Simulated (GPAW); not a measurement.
Consider NaTeH6O6F (R3).

```cif
data_structure
_symmetry_space_group_name_H-M 'P 1'
_symmetry_Int_Tables_number 1
_cell_length_a 5.7091
_cell_length_b 5.7091
_cell_length_c 5.7091
_cell_angle_alpha 64.624
_cell_angle_beta 64.624
_cell_angle_gamma 64.624
_cell_volume 144.91
loop_
_atom_site_label
_atom_site_type_symbol
_atom_site_fract_x
_atom_site_fract_y
_atom_site_fract_z
_atom_site_occupancy
Te1 Te 0.99718 0.99718 0.99718 1
Na2 Na 0.62378 0.62378 0.62378 1
F3 F 0.44386 0.44386 0.44386 1
O4 O 0.84230 0.02899 0.36607 1
O5 O 0.36607 0.84230 0.02899 1
O6 O 0.02899 0.36607 0.84230 1
O7 O 0.17644 0.93520 0.64306 1
O8 O 0.64306 0.17644 0.93520 1
O9 O 0.93520 0.64306 0.17644 1
H10 H 0.67937 0.20118 0.38219 1
H11 H 0.38219 0.67937 0.20118 1
H12 H 0.20118 0.38219 0.67937 1
H13 H 0.04496 0.98352 0.54478 1
H14 H 0.54478 0.04496 0.98352 1
H15 H 0.98352 0.54478 0.04496 1
```

Absorber: atom 7, with 1 H at 1.00 Å, 1 Te at 1.95 Å and 1 Na at 2.39 Å (distorted trigonal planar, site symmetry 1). Method: GPAW, LDA, full core hole (charged cell), 15-atom cell with 5.7 Å between holes, 4×4×4 k points, dipole transitions, Gaussian full width 0.9 eV up to 4 eV, rising linearly to 3.5 eV at 25 eV.

Where do the maxima of the O K edge fall?

Main maxima up to 24 eV above the zero (height): 0.5 eV (1.81), 4.6 eV (1.91), 7.6 eV (2.56), 12.6 eV (0.82) and 22.7 eV (0.83). A K edge sees empty p states on the absorber. The total-energy difference plus the lowest empty eigenvalue puts the zero at 534.75 eV. One term is added: -8.83 eV, since the hole is spin-paired here and a spin-polarised one costs that much less in the free atom (computed apart). The photon energy is then 525.92 eV. The functional and the charged cell's background leave an error in such absolute values: in the free atom LDA prices this hole 4.1 eV below PBE (computed apart), and PBE is itself good to a few eV.

The O K spectrum (energy from the lowest empty level; intensity scaled to a mean of 1 over the first 20 eV; polarised curves are means over the symmetry-equivalent atoms):

```
E (eV)  isotropic  ε ⊥ c  ε ∥ c
 -2.00       0.00   0.00   0.00
 -1.25       0.00   0.00   0.00
 -0.50       0.07   0.08   0.05
  0.25       1.41   1.58   1.06
  1.00       0.89   0.98   0.70
  1.75       0.01   0.02   0.01
  2.50       0.00   0.00   0.00
  3.25       0.12   0.13   0.12
  4.00       1.42   1.36   1.53
  4.75       1.88   1.92   1.82
  5.50       1.48   1.35   1.76
  6.25       1.60   1.10   2.58
  7.00       2.28   1.67   3.50
  7.75       2.52   2.02   3.54
  8.50       2.02   1.68   2.70
  9.25       1.30   1.06   1.79
 10.00       0.85   0.68   1.20
 10.75       0.74   0.65   0.90
 11.50       0.76   0.77   0.75
 12.25       0.81   0.86   0.73
 13.00       0.80   0.84   0.73
 13.75       0.70   0.73   0.65
 14.50       0.62   0.66   0.55
 15.25       0.63   0.67   0.55
 16.00       0.65   0.68   0.60
 16.75       0.66   0.68   0.64
 17.50       0.67   0.68   0.65
 18.25       0.68   0.69   0.65
 19.00       0.68   0.68   0.67
 19.75       0.69   0.69   0.69
 20.50       0.72   0.72   0.71
 21.25       0.77   0.79   0.73
 22.00       0.81   0.85   0.74
 22.75       0.83   0.88   0.72
 23.50       0.82   0.87   0.70
 24.25       0.79   0.84   0.67
 25.00       0.77   0.82   0.66
 25.75       0.77   0.81   0.69
 26.50       0.80   0.83   0.74
 27.25       0.82   0.84   0.79
 28.00       0.84   0.85   0.82
 28.75       0.85   0.85   0.85
 29.50       0.85   0.84   0.86
 30.25       0.85   0.84   0.87
 31.00       0.85   0.84   0.88
 31.75       0.86   0.84   0.89
```

The crystal has 2 inequivalent O sites and not all are shown here, while a measurement adds them all. The holes are only 5.7 Å apart, so the shape is probably not converged with cell size; no larger cell was run here. The mesh is coarse (0.32 Å⁻¹ between points), so small maxima may be mesh ripples. The structure is a computed Materials Project entry and may be a hypothetical form.

What the underlying runs cost (GPAW, LDA, NaTeH6O6F, 15 atoms, k-mesh 4×4×4, cutoff 500 eV), all on 4 MPI ranks of Intel Xeon Platinum 8488C (Sapphire Rapids), shared host:

| run | spectrum's k-mesh | empty bands | core hole | wall time |
| --- | --- | --- | --- | --- |
| SCF | – | – | – | 23 s |
| core-level spectrum | 4×4×4 | 89 | FCH | 65 s |

[Banner, clock and machine lines of the logs are left out without a mark of their own.]

[Logs are printed without paths, hosts, clocks, repeated set-up lines and the standing remarks that a program may print on its own settings, such as how far it seeks lower states.]

[Hosts, paths, dates, database ids (printed as entryN), source tags and the programs' standing remarks are cut or masked in the printed files.]

[Lists of maxima count a maximum above −3 eV only where it reaches 4 % of the highest in the window and stands out from its surroundings by 2 % of it (1.5 % where it reaches 55 %); shoulders and weaker maxima are passed over, and of the rest the first, up to two pre-edge ones and the few strongest are named.]
